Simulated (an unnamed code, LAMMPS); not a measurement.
# Settings and their price: Ga2O3 with crystalline order left by the classical run (95 atoms)

Density of this cell: 4.90 g/cm³. The cell holds 95 atoms: 38 Ga and 57 O. Its edges and angles: a = 10.645 Å, b = 10.645 Å, c = 10.645 Å, α = 90.0°, β = 90.0°, γ = 90.0°. 95 atoms (38 Fe, 57 O) placed at random at 4.21 g/cm³, melted at 5000 K for 10 ps at fixed volume with the Morse and Coulomb pair potential with partial charges (Pedone, Malavasi, Menziani, Cormack and Segre, J. Phys. Chem. B 110, 11780 (2006)). Quenched from 5000 K to 300 K at 50 K/ps and fixed volume, held 5 ps, then minimised at fixed cell. Then Fe was replaced by Ga and the cell scaled by 1.003 (the potential has no terms for the new elements, so the cell is a start for a DFT relaxation).

Geometry: as built.

Reference run: Kohn-Sham DFT, PBE, PAW (set soft_2), plane waves (unnamed code), cutoff 420 eV, Γ point, fixed occupations.

| Quantity | Value |
| --- | --- |
| r.m.s. force component | 0.353 eV/Å |
| pressure | -12.54 GPa |
| gap (highest filled to lowest empty level) | 0.8118 eV |
| SCF cycles | 11 |
| time | 37 s on 4 threads of Intel Xeon Platinum 8488C (Sapphire Rapids), shared host |

Q: Estimate how much each variant changes the results, and its time and memory.
- functional HSE06
- functional r2SCAN (500 eV)
- functional LDA
- functional PBE0
- functional PBEsol

Each row is set against the plane-wave reference (Kohn-Sham DFT, PBE, PAW (set soft_2), plane waves; r.m.s. force component 0.353 eV/Å). Times are for 4 threads of Intel Xeon Platinum 8488C (Sapphire Rapids), shared host. The reference's time includes grids, which some other runs skip.

| run | Δ force, r.m.s. (meV/Å) | share of r.m.s. force (%) | Δ pressure (GPa) | Δ gap (eV) | cycles | time | host memory (GiB) |
| --- | --- | --- | --- | --- | --- | --- | --- |
| reference | - | - | - | - | 11 | 37 s | 1.9 |
| functional HSE06 | 138 | 39.1 | -7.36 | 1.54 | 23 | 9.4 min | 4.9 |
| functional r2SCAN (500 eV) | 105 | 29.7 | -7.10 | 0.512 | 11 | 70 s | 3.7 |
| functional LDA | 142 | 40.3 | -9.74 | -0.0942 | 12 | 32 s | 1.8 |
| functional PBE0 | 140 | 39.6 | -7.54 | 2.27 | 23 | 10 min | 4.9 |
| functional PBEsol | 67.1 | 19.0 | -5.09 | -0.0572 | 12 | 36 s | 1.9 |

Among the changes of functional, dispersion, potentials or spin set against this reference, functional LDA moves the forces most, by 142 meV/Å r.m.s. (40 %). The gap changes by +1.54 eV with HSE06. 

[Hosts, paths, dates, database ids (printed as entryN), source tags and the programs' standing remarks are cut or masked in the printed files.]
